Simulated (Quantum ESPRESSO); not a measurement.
# The (110) face of bcc Ba (4-atom slab): surface electronic structure, part 3 of 6

Aim: the bands that angle-resolved photoemission would see on the (110) face of bcc Ba (4-atom slab), and the vacuum level. Spin–orbit coupling is left out of the bands unless a step names it.

Quantum ESPRESSO 7.5; DFT, PBEsol, plane waves, ultrasoft GBRV pseudopotentials, scalar-relativistic.

So far, work function, upper face (eV): step 4 (planar potential and vacuum level) 2.44.

### 5. Projected DOS and spectra

projwfc.x splits the states by atom and shell, which the spectra need, since each shell has its own cross section.

projwfc.in reads:

```
&projwfc
  prefix = 'pes'
  outdir = './tmp'
  filpdos = 'pes'
  ngauss = 0
  degauss = 0.01102
  DeltaE = 0.05
  Emin = -27.96
  Emax = 14.04
/
```

Started as:

```sh
OMP_NUM_THREADS=1 mpirun -n 4 projwfc.x -in projwfc.in > projwfc.out
```

What it wrote:

```text
[banner, memory and clock lines left out]
Program PROJWFC v.7.5 starts

          URL

     ./tmp/pes.save/

     IMPORTANT: XC functional enforced from input :
     Exchange-correlation= PBESOL
                           (   1   4  10   8   0   0   0)
     Any further DFT definition will be discarded
     Please, verify this is what you really want

     negative rho (up, down):  3.591E-01 0.000E+00

     Gaussian broadening (read from input): ngauss,degauss=   0    0.011020

     Calling projwave ....
     one sub-group per band group will be used

     linear algebra parallelized on   4 procs

  Problem Sizes
  natomwfc =           52
  nx       =           26
  nbnd     =           34
  nkstot   =          100
  npwx     =         3488
  nkb      =          100

     Atomic states used for projection
     (read from pseudopotential files):

     state #   1: atom   1 (Ba ), wfc  1 (l=0 m= 1)
     state #   2: atom   1 (Ba ), wfc  2 (l=1 m= 1)
     state #   3: atom   1 (Ba ), wfc  2 (l=1 m= 2)
     state #   4: atom   1 (Ba ), wfc  2 (l=1 m= 3)
     state #   5: atom   1 (Ba ), wfc  3 (l=2 m= 1)
     state #   6: atom   1 (Ba ), wfc  3 (l=2 m= 2)
     state #   7: atom   1 (Ba ), wfc  3 (l=2 m= 3)
     state #   8: atom   1 (Ba ), wfc  3 (l=2 m= 4)
     state #   9: atom   1 (Ba ), wfc  3 (l=2 m= 5)
     state #  10: atom   1 (Ba ), wfc  4 (l=0 m= 1)
     state #  11: atom   1 (Ba ), wfc  5 (l=1 m= 1)
     state #  12: atom   1 (Ba ), wfc  5 (l=1 m= 2)
     state #  13: atom   1 (Ba ), wfc  5 (l=1 m= 3)
     state #  14: atom   2 (Ba ), wfc  1 (l=0 m= 1)
     state #  15: atom   2 (Ba ), wfc  2 (l=1 m= 1)
     state #  16: atom   2 (Ba ), wfc  2 (l=1 m= 2)
[...]
state #  45: atom   4 (Ba ), wfc  3 (l=2 m= 2)
     state #  46: atom   4 (Ba ), wfc  3 (l=2 m= 3)
     state #  47: atom   4 (Ba ), wfc  3 (l=2 m= 4)
     state #  48: atom   4 (Ba ), wfc  3 (l=2 m= 5)
     state #  49: atom   4 (Ba ), wfc  4 (l=0 m= 1)
     state #  50: atom   4 (Ba ), wfc  5 (l=1 m= 1)
     state #  51: atom   4 (Ba ), wfc  5 (l=1 m= 2)
     state #  52: atom   4 (Ba ), wfc  5 (l=1 m= 3)

 k =   0.0000000000  0.0000000000  0.0000000000
==== e(   1) =   -27.13983 eV ====
     psi = 0.463*[#   1]+0.463*[#  40]+0.018*[#  24]+0.018*[#  37]+0.009*[#  23]
          +0.009*[#  36]+0.004*[#   5]+0.004*[#  44]+0.003*[#  10]+0.003*[#  49]
          +0.001*[#  14]+0.001*[#  27]+0.001*[#  18]+0.001*[#  31]
    |psi|^2 = 1.000
==== e(   2) =   -27.13980 eV ====
     psi = 0.459*[#   1]+0.459*[#  40]+0.030*[#  24]+0.030*[#  37]+0.004*[#   5]
          +0.004*[#  44]+0.003*[#  23]+0.003*[#  36]+0.002*[#  10]+0.002*[#  49]
          +0.001*[#  18]+0.001*[#  31]
    |psi|^2 = 1.000
==== e(   3) =   -26.73003 eV ====
     psi = 0.445*[#  14]+0.445*[#  27]+0.020*[#  11]+0.020*[#  50]+0.019*[#  24]
          +0.019*[#  37]+0.008*[#  10]+0.008*[#  49]+0.005*[#  23]+0.005*[#  36]
          +0.002*[#   5]+0.002*[#  44]
    |psi|^2 = 1.000
==== e(   4) =   -26.70809 eV ====
     psi = 0.449*[#  14]+0.449*[#  27]+0.016*[#  24]+0.016*[#  37]+0.016*[#  11]
          +0.016*[#  50]+0.010*[#  18]+0.010*[#  31]+0.003*[#  10]+0.003*[#  49]
          +0.002*[#   5]+0.002*[#  44]+0.002*[#  23]+0.002*[#  36]+0.001*[#   1]
          +0.001*[#  40]
    |psi|^2 = 1.000
==== e(   5) =   -12.42754 eV ====
     psi = 0.424*[#   2]+0.424*[#  41]+0.053*[#  15]+0.053*[#  28]+0.014*[#  24]
          +0.014*[#  37]+0.006*[#  11]+0.006*[#  50]+0.002*[#  23]+0.002*[#  36]

    |psi|^2 = 1.000
==== e(   6) =   -12.41123 eV ====
     psi = 0.457*[#   2]+0.457*[#  41]+0.027*[#  15]+0.027*[#  28]+0.006*[#  23]
          +0.006*[#  36]+0.005*[#  11]+0.005*[#  24]+0.005*[#  37]+0.005*[#  50]

    |psi|^2 = 1.000
==== e(   7) =   -12.11996 eV ====
     psi = 0.304*[#   4]+0.304*[#  43]+0.152*[#   3]+0.152*[#  42]+0.021*[#  13]
          +0.021*[#  52]+0.010*[#  12]+0.010*[#  51]+0.008*[#  17]+0.008*[#  30]
          +0.004*[#  16]+0.004*[#  29]
    |psi|^2 = 1.000
==== e(   8) =   -12.11856 eV ====
     psi = 0.306*[#   4]+0.306*[#  43]+0.153*[#   3]+0.153*[#  42]+0.021*[#  13]
          +0.021*[#  52]+0.010*[#  12]+0.010*[#  51]+0.005*[#  17]+0.005*[#  30]
          +0.003*[#  16]+0.003*[#  29]
    |psi|^2 = 1.000
==== e(   9) =   -12.04806 eV ====
     psi = 0.316*[#   3]+0.316*[#  42]+0.158*[#   4]+0.158*[#  43]+0.017*[#  12]
          +0.017*[#  51]+0.009*[#  13]+0.009*[#  52]
    |psi|^2 = 1.000
==== e(  10) =   -12.04806 eV ====
     psi = 0.316*[#   3]+0.316*[#  42]+0.158*[#   4]+0.158*[#  43]+0.018*[#  12]
          +0.018*[#  51]+0.009*[#  13]+0.009*[#  52]
    |psi|^2 = 1.000
==== e(  11) =   -11.98252 eV ====
     psi = 0.415*[#  15]+0.415*[#  28]+0.059*[#   2]+0.059*[#  41]+0.008*[#  23]
          +0.008*[#  36]+0.008*[#  24]+0.008*[#  37]+0.005*[#  10]+0.005*[#  49]
          +0.003*[#  11]+0.003*[#  50]
    |psi|^2 = 1.000
==== e(  12) =   -11.77481 eV ====
     psi = 0.304*[#  17]+0.304*[#  30]+0.152*[#  16]+0.152*[#  29]+0.020*[#  26]
          +0.020*[#  39]+0.010*[#  25]+0.010*[#  38]+0.008*[#   4]+0.008*[#  43]
          +0.004*[#   3]+0.004*[#  42]
    |psi|^2 = 1.000
==== e(  13) =   -11.76466 eV ====
     psi = 0.449*[#  15]+0.449*[#  28]+0.027*[#   2]+0.027*[#  41]+0.008*[#  10]
          +0.008*[#  49]+0.007*[#  24]+0.007*[#  37]+0.005*[#  11]+0.005*[#  50]
          +0.003*[#  23]+0.003*[#  36]
    |psi|^2 = 1.000
==== e(  14) =   -11.70082 eV ====
     psi = 0.307*[#  17]+0.307*[#  30]+0.153*[#  16]+0.153*[#  29]+0.020*[#  26]
          +0.020*[#  39]+0.010*[#  25]+0.010*[#  38]+0.006*[#   4]+0.006*[#  43]
          +0.003*[#   3]+0.003*[#  42]
    |psi|^2 = 1.000
==== e(  15) =   -11.66246 eV ====
     psi = 0.317*[#  16]+0.317*[#  29]+0.159*[#  17]+0.159*[#  30]+0.016*[#  25]
          +0.016*[#  38]+0.008*[#  26]+0.008*[#  39]
    |psi|^2 = 1.000
==== e(  16) =   -11.66091 eV ====
     psi = 0.314*[#  16]+0.314*[#  29]+0.157*[#  17]+0.157*[#  30]+0.019*[#  25]
          +0.019*[#  38]+0.009*[#  26]+0.009*[#  39]
    |psi|^2 = 1.000
[...]
+0.020*[#  27]+0.009*[#  11]+0.009*[#  50]+0.008*[#   1]+0.008*[#  40]
          +0.002*[#   2]+0.002*[#  41]+0.002*[#  24]+0.002*[#  37]
[...]
+0.077*[#  37]+0.018*[#   1]+0.018*[#  40]+0.014*[#   5]+0.014*[#  44]
          +0.007*[#  14]+0.007*[#  27]+0.004*[#  15]+0.004*[#  28]+0.002*[#  18]
          +0.002*[#  31]+0.001*[#   2]+0.001*[#  41]
[...]
+0.011*[#  40]+0.006*[#  15]+0.006*[#  28]
[...]
+0.002*[#  14]+0.002*[#  22]+0.002*[#  27]+0.002*[#  35]
[...]
+0.003*[#  27]+0.002*[#  15]+0.002*[#  28]
[...]
+0.028*[#  35]+0.027*[#   9]+0.027*[#  48]
[...]
+0.044*[#  48]+0.011*[#  22]+0.011*[#  35]
[...]
+0.028*[#  48]+0.027*[#  22]+0.027*[#  35]
[...]
+0.002*[#  28]
[...]
+0.044*[#  35]+0.011*[#   9]+0.011*[#  48]
[...]
+0.005*[#  47]+0.002*[#   2]+0.002*[#  41]
[...]
+0.110*[#  32]+0.056*[#   6]+0.056*[#  45]
[...]
+0.002*[#  11]+0.002*[#  50]+0.001*[#   1]+0.001*[#  40]
[...]
+0.095*[#  33]+0.047*[#  19]+0.047*[#  32]
[...]
+0.002*[#  15]+0.002*[#  28]+0.001*[#  18]+0.001*[#  31]
[...]
+0.011*[#  24]+0.011*[#  37]+0.004*[#  11]+0.004*[#  50]
[...]
k =   0.0000000000  0.0757614442  0.0000000000
[...]
+0.001*[#  18]+0.001*[#  31]+0.001*[#  10]+0.001*[#  49]
[...]
+0.003*[#  23]+0.003*[#  36]+0.001*[#   5]+0.001*[#  44]
[...]
+0.002*[#  44]+0.001*[#   1]+0.001*[#  40]
[...]
+0.002*[#  49]
[...]
+0.021*[#  51]+0.004*[#  13]+0.004*[#  52]
[...]
+0.002*[#  23]+0.002*[#  36]
[...]
+0.002*[#   3]+0.002*[#  42]+0.001*[#  13]+0.001*[#  52]
[...]
+0.001*[#   2]+0.001*[#  20]+0.001*[#  33]+0.001*[#  41]
[...]
+0.003*[#  26]+0.003*[#  39]+0.002*[#  20]+0.002*[#  33]
[...]
+0.001*[#  46]
[...]
+0.002*[#  15]+0.002*[#  28]
[...]
+0.001*[#  11]+0.001*[#  50]
[...]
+0.001*[#  45]
[...]
+0.001*[#   5]+0.001*[#  44]+0.001*[#   6]+0.001*[#  45]
[...]
+0.001*[#  28]
[...]
+0.002*[#  37]
[...]
+0.001*[#  41]
[...]
+0.004*[#  23]+0.004*[#  36]
[...]
+0.002*[#   8]+0.002*[#  47]+0.001*[#  23]+0.001*[#  36]
[...]
+0.002*[#  11]+0.002*[#  50]+0.002*[#  13]+0.002*[#  52]
[...]
k =   0.0000000000  0.1515228884  0.0000000000
[...]
+0.002*[#   5]+0.002*[#  44]
[...]
+0.001*[#  26]+0.001*[#  39]+0.001*[#  18]+0.001*[#  31]
[...]
+0.002*[#  13]+0.002*[#  52]+0.001*[#   5]+0.001*[#  44]
[...]
+0.003*[#  11]+0.003*[#  50]
[...]
+0.001*[#  41]+0.001*[#  47]
[...]
+0.001*[#  20]+0.001*[#  33]
[...]
+0.003*[#  30]
[...]
+0.001*[#  43]
[...]
+0.001*[#  41]
[...]
+0.001*[#  35]
[...]
+0.001*[#  30]
[...]
k =   0.0000000000  0.2272843326  0.0000000000
[...]
+0.001*[#  51]
[...]
+0.001*[#  43]
[...]
+0.002*[#  46]
[...]
k =   0.0000000000  0.3030457768  0.0000000000
[...]
k =   0.0000000000  0.3788072210  0.0000000000
[...]
k =   0.0000000000  0.4545686652  0.0000000000
[...]
k =   0.0000000000 -0.5303301095  0.0000000000
[...]
psi = 0.349*[#  17]+0.349*[#  
[... cut ...]
1]+0.014*[#  15]+0.014*[#  28]+0.007*[#  16]
[...]
+0.002*[#  42]
[...]
+0.001*[#  38]
[...]
+0.002*[#  32]+0.002*[#  36]+0.001*[#   7]+0.001*[#  46]
[...]
+0.001*[#  33]+0.001*[#   3]+0.001*[#  34]+0.001*[#  42]
[...]
+0.001*[#  12]+0.001*[#  51]
[...]
+0.002*[#   3]+0.002*[#  42]+0.001*[#   2]+0.001*[#  41]
[...]
+0.001*[#  15]
[...]
+0.001*[#  14]+0.001*[#  27]
[...]
+0.002*[#  29]+0.002*[#  42]+0.001*[#  26]+0.001*[#  39]
[...]
+0.001*[#  43]+0.001*[#  44]
[...]
+0.001*[#  17]+0.001*[#  30]+0.001*[#  50]
[...]
+0.003*[#  43]+0.002*[#  26]+0.002*[#  39]
[...]
+0.001*[#  21]+0.001*[#  34]+0.001*[#  44]
[...]
+0.001*[#  29]+0.001*[#  34]
[...]
+0.002*[#  45]+0.001*[#   9]+0.001*[#  48]+0.001*[#  12]
[...]
+0.002*[#  44]+0.002*[#  50]+0.001*[#  17]+0.001*[#  30]
[...]
+0.002*[#  25]+0.002*[#  38]+0.001*[#  17]+0.001*[#  30]
[...]
+0.002*[#  38]+0.001*[#  13]+0.001*[#  52]
[...]
+0.001*[#   7]+0.001*[#  40]+0.001*[#  46]
[...]
k =  -0.5000000000 -0.4798223033  0.0000000000
[...]
+0.002*[#  47]+0.002*[#   5]+0.002*[#  44]
[...]
+0.002*[#  44]+0.001*[#  26]+0.001*[#  39]
[...]
+0.001*[#  52]
[...]
+0.001*[#  25]+0.001*[#  38]
[...]
+0.001*[#  49]
[...]
+0.002*[#  50]
[...]
+0.002*[#  32]+0.001*[#  22]+0.001*[#  35]
    |psi|^2 = 1.000
==== e(   9) =   -12.25810 eV ====
     psi = 0.448*[#   4]+0.448*[#  43]+0.016*[#  16]+0.016*[#  29]+0.014*[#  15]
[...]
+0.002*[#  52]
    |psi|^2 = 1.000
==== e(  10) =   -12.25264 eV ====
     psi = 0.462*[#   4]+0.462*[#  43]+0.010*[#  16]+0.010*[#  29]+0.007*[#   9]
[...]
+0.002*[#  38]+0.001*[#   8]+0.001*[#  19]+0.001*[#  32]
    |psi|^2 = 1.000
==== e(  11) =   -12.03104 eV ====
     psi = 0.400*[#  16]+0.400*[#  29]+0.027*[#  15]+0.027*[#  28]+0.024*[#  17]
[...]
+0.001*[#  46]
    |psi|^2 = 1.000
==== e(  12) =   -11.99811 eV ====
     psi = 0.437*[#  16]+0.437*[#  29]+0.021*[#   2]+0.021*[#  41]+0.011*[#  15]
[...]
|psi|^2 = 1.000
==== e(  13) =   -11.91024 eV ====
     psi = 0.306*[#  15]+0.306*[#  28]+0.147*[#  17]+0.147*[#  30]+0.011*[#   3]
[...]
+0.005*[#  22]+0.005*[#  35]+0.004*[#  16]+0.004*[#  29]+0.004*[#  12]
          +0.004*[#  51]+0.003*[#   6]+0.003*[#  45]+0.002*[#  24]+0.002*[#  37]
          +0.001*[#  18]+0.001*[#  31]
    |psi|^2 = 1.000
==== e(  14) =   -11.88372 eV ====
     psi = 0.440*[#  17]+0.440*[#  30]+0.024*[#  15]+0.024*[#  28]+0.011*[#  16]
          +0.011*[#  29]+0.007*[#   2]+0.007*[#  41]+0.004*[#  22]+0.004*[#  35]
          +0.003*[#  26]+0.003*[#  39]+0.002*[#   3]+0.002*[#  21]+0.002*[#  23]
          +0.002*[#  34]+0.002*[#  36]+0.002*[#  42]+0.002*[#  19]+0.002*[#  32]
          +0.001*[#   6]+0.001*[#  45]
    |psi|^2 = 1.000
==== e(  15) =   -11.81125 eV ====
     psi = 0.301*[#  17]+0.301*[#  30]+0.116*[#  15]+0.116*[#  28]+0.044*[#  16]
          +0.044*[#  29]+0.016*[#   2]+0.016*[#  41]+0.006*[#  26]+0.006*[#  39]
          +0.004*[#  24]+0.004*[#  37]+0.003*[#  11]+0.003*[#  25]+0.003*[#  38]
          +0.003*[#  50]+0.002*[#  22]+0.002*[#  35]+0.001*[#  10]+0.001*[#  19]
          +0.001*[#  32]+0.001*[#  49]
    |psi|^2 = 1.000
==== e(  16) =   -11.75895 eV ====
     psi = 0.422*[#  15]+0.422*[#  28]+0.028*[#  17]+0.028*[#  30]+0.013*[#  24]
          +0.013*[#  37]+0.008*[#  16]+0.008*[#  29]+0.006*[#   4]+
```

Elapsed: 3.8 s, on 4 MPI ranks of Intel Xeon 6975P-C (Granite Rapids), shared host.

Numbers from this step:

```
zero of energy                                 : Fermi level
share of occupied states in no projected shell : 5.00e-4 of the occupied states in the window
DOS at the Fermi level                         : 5.228 states/eV/cell
```

The DOS has structure finer than the step of the table below, so its rows give means over 1 eV, whole bins alone (the curve runs from -29.6 to 1.90 eV). Peaks (eV: height): total -28.7: 13.8, -14.4: 29.8, -13.9: 29.5, 0.6: 16.2; Ba 5d -0.3: 5.33, 0.6: 12.5; Ba 6p -28.7: 0.922, -13.8: 0.949, -0.3: 1.37, 0.5: 3.55; Ba 6s -28.7: 0.273, -0.8: 1.38; Ba 5p -14.4: 28.7, -13.9: 28.2.

DOS against E, zero at the Fermi level; means over each step; values in states/eV/cell:

```csv
E (eV),total,Ba 5d,Ba 6p,Ba 6s,Ba 5p,Ba 5s
-29,7.90,0.108,0.504,0.132,0.00228,7.16
-28,0.0848,0.00130,0.00523,0.00185,0,0.0763
-27,0,0,0,0,0,0
-26,0,0,0,0,0,0
-25,0,0,0,0,0,0
-24,0,0,0,0,0,0
-23,0,0,0,0,0,0
-22,0,0,0,0,0,0
-21,0,0,0,0,0,0
-20,0,0,0,0,0,0
-19,0,0,0,0,0,0
-18,0,0,0,0,0,0
-17,0,0,0,0,0,0
-16,0,0,0,0,0,0
-15,1.74,0.0153,0.0411,0.00816,1.67,0
-14,22.2,0.229,0.623,0.109,21.3,0
-13,0.0520,2.7e-4,0.00227,1.0e-4,0.0493,0
-12,0,0,0,0,0,0
-11,0,0,0,0,0,0
-10,0,0,0,0,0,0
-9,0,0,0,0,0,0
-8,0,0,0,0,0,0
-7,0,0,0,0,0,0
-6,0,0,0,0,0,0
-5,0,0,0,0,0,0
-4,0,0,0,0,0,0
-3,0.0594,1.8e-4,0.00494,0.0542,0,0
-2,0.974,0.0425,0.285,0.645,0,0
-1,3.59,1.43,1.05,1.11,0,0
0,7.36,5.39,1.44,0.479,0,0
1,11.5,8.88,2.32,0.130,0,0
```

Simulated valence spectra by photon energy, shown to 13 eV, since a deeper line would dwarf them at some energies; the 100 % can be that line's tail at the edge; this run's widths, added to any smearing of the DOS itself: Gaussian 0.1 eV, Lorentzian 0.2 eV plus 0.03 an eV of depth. The intensity by binding energy, zero at the Fermi level; values in % of the maximum within 13 eV:

```csv
binding energy (eV),21.2 eV,150 eV,1486.7 eV,5950 eV
-1.0,1.76,2.03,1.91,1.19
-0.5,4.86,3.60,4.09,2.07
0.0,55.4,24.2,37.6,14.0
0.5,81.5,49.7,60.1,26.0
1.0,30.2,37.0,27.8,16.8
1.5,8.26,25.4,11.5,9.96
2.0,2.88,18.6,6.73,7.14
2.5,1.16,8.69,3.61,3.96
3.0,0.598,3.13,1.85,1.75
3.5,0.394,2.43,1.62,1.51
4.0,0.283,2.32,1.61,1.52
4.5,0.214,2.37,1.67,1.60
5.0,0.168,2.49,1.78,1.72
5.5,0.136,2.68,1.93,1.88
6.0,0.112,2.92,2.13,2.08
6.5,0.0936,3.22,2.37,2.33
7.0,0.0796,3.59,2.68,2.63
7.5,0.0686,4.06,3.06,3.00
8.0,0.0597,4.64,3.54,3.48
8.5,0.0524,5.38,4.16,4.08
9.0,0.0464,6.34,4.97,4.87
9.5,0.0413,7.62,6.05,5.93
10.0,0.0371,9.36,7.56,7.40
10.5,0.0335,11.8,9.73,9.53
11.0,0.0303,15.5,13.0,12.8
11.5,-,21.4,18.4,18.1
12.0,-,31.7,28.1,27.6
12.5,-,52.3,48.5,47.9
```

Maxima picked by a test of local sharpness, so broad peaks and shoulders can be missing; peaks within 0.45 eV of a curve's cut are left out. Valence peaks, by row:

| photon energy (eV) | binding energy (eV) | height (% of the maximum within 13 eV) | main shell | its share (%) |
| --- | --- | --- | --- | --- |
| 21.2 | 0.2792 | 100 | Ba 5d | 98.3 |
| 150 | 29.13 | 877 | Ba 5s | 99.61 |
| 150 | 14.33 | 1199 | Ba 5p | 99.55 |
| 150 | 0.4292 | 49.94 | Ba 6s | 47.22 |
| 1487 | 29.03 | 232.5 | Ba 5s | 98.94 |
| 1487 | 14.18 | 857.8 | Ba 5p | 99.48 |
| 1487 | 0.2792 | 70.52 | Ba 5d | 89.1 |
| 5950 | 28.98 | 328.6 | Ba 5s | 99.4 |
| 5950 | 14.13 | 812.5 | Ba 5p | 99.64 |
| 5950 | 0.3292 | 27.7 | Ba 5d | 64.37 |

Window up to 1.9 eV. Shell moments, by row:

| element | shell | occupied states an atom | centre of occupied part (eV) | rms width of occupied part (eV) | centre up to the window's top (eV) | rms width up to the window's top (eV) |
| --- | --- | --- | --- | --- | --- | --- |
| Ba | 5s | 1.811 | -28.95 | 0.2357 | -28.95 | 0.2357 |
| Ba | 6s | 0.6083 | -3.326 | 6.794 | -2.83 | 6.536 |
| Ba | 5p | 5.745 | -14.11 | 0.306 | -14.11 | 0.306 |
| Ba | 6p | 0.783 | -8.238 | 10.54 | -3.355 | 8.505 |
| Ba | 5d | 1.044 | -2.009 | 5.469 | 0.294 | 2.89 |

The spectra weight each projected shell by its atomic cross section (Dirac–Hartree–Slater) and angular factor, for linear light with the analyser at 0° from the polarisation. Broadening, on top of any smearing of the DOS itself: a Gaussian of 0.1 eV and a Lorentzian of 0.2 eV plus 0.03 times the binding energy (full widths), Fermi edge at 300 K. Each atom is damped by exp[−depth/(λ cos θ)], θ = 75° from the normal, λ from the universal curve. Curves are cut 10 eV under the photon energy, above any shell that the free atom's threshold puts out of reach, or at the lower edge of the window: 11.2 eV at 21.2 eV, 29.6 eV at 150 eV, 29.6 eV at 1486.7 eV and 29.6 eV at 5950 eV. Dipole terms alone, which is rough above 3 keV; no background, satellites or final-state effects.

How the area divides among the shells (%):

```
shell  21.2 eV  150 eV  1486.7 eV  5950 eV
Ba 5s      0.0    42.2       20.8     28.8
Ba 6s      0.7     2.1        0.8      1.1
Ba 5p      0.0    54.5       74.1     68.6
Ba 6p      2.6     0.4        0.4      0.4
Ba 5d     96.7     0.9        3.9      1.1
```

Cross sections used, in Mb an electron:

```
shell  21.2 eV  150 eV  1486.7 eV  5950 eV
Ba 5s        -   0.044     0.0014   1.1e-4
Ba 6s    0.019  0.0047     1.3e-4   9.7e-6
Ba 5p        -   0.029     0.0014   7.3e-5
Ba 6p    0.082  0.0014     5.9e-5   3.2e-6
Ba 5d      2.4  0.0069     4.6e-4   8.2e-6
```

At the Fermi level the DOS is 5.23 states/eV a cell, and on the broadened curves Ba 5d holds 77 % of the total there.

(Part 3 of 6 ends here.)

[Logs are printed without paths, hosts, clocks, repeated set-up lines and the standing remarks that a program may print on its own settings, such as how far it seeks lower states.]

[Hosts, paths, dates, database ids (printed as entryN), source tags and the programs' standing remarks are cut or masked in the printed files.]

[Maps of the electrostatic potential energy from the unnamed code leave out the sawtooth potential of an applied field or a dipole correction, so their vacuum need not be flat; work functions include it.]
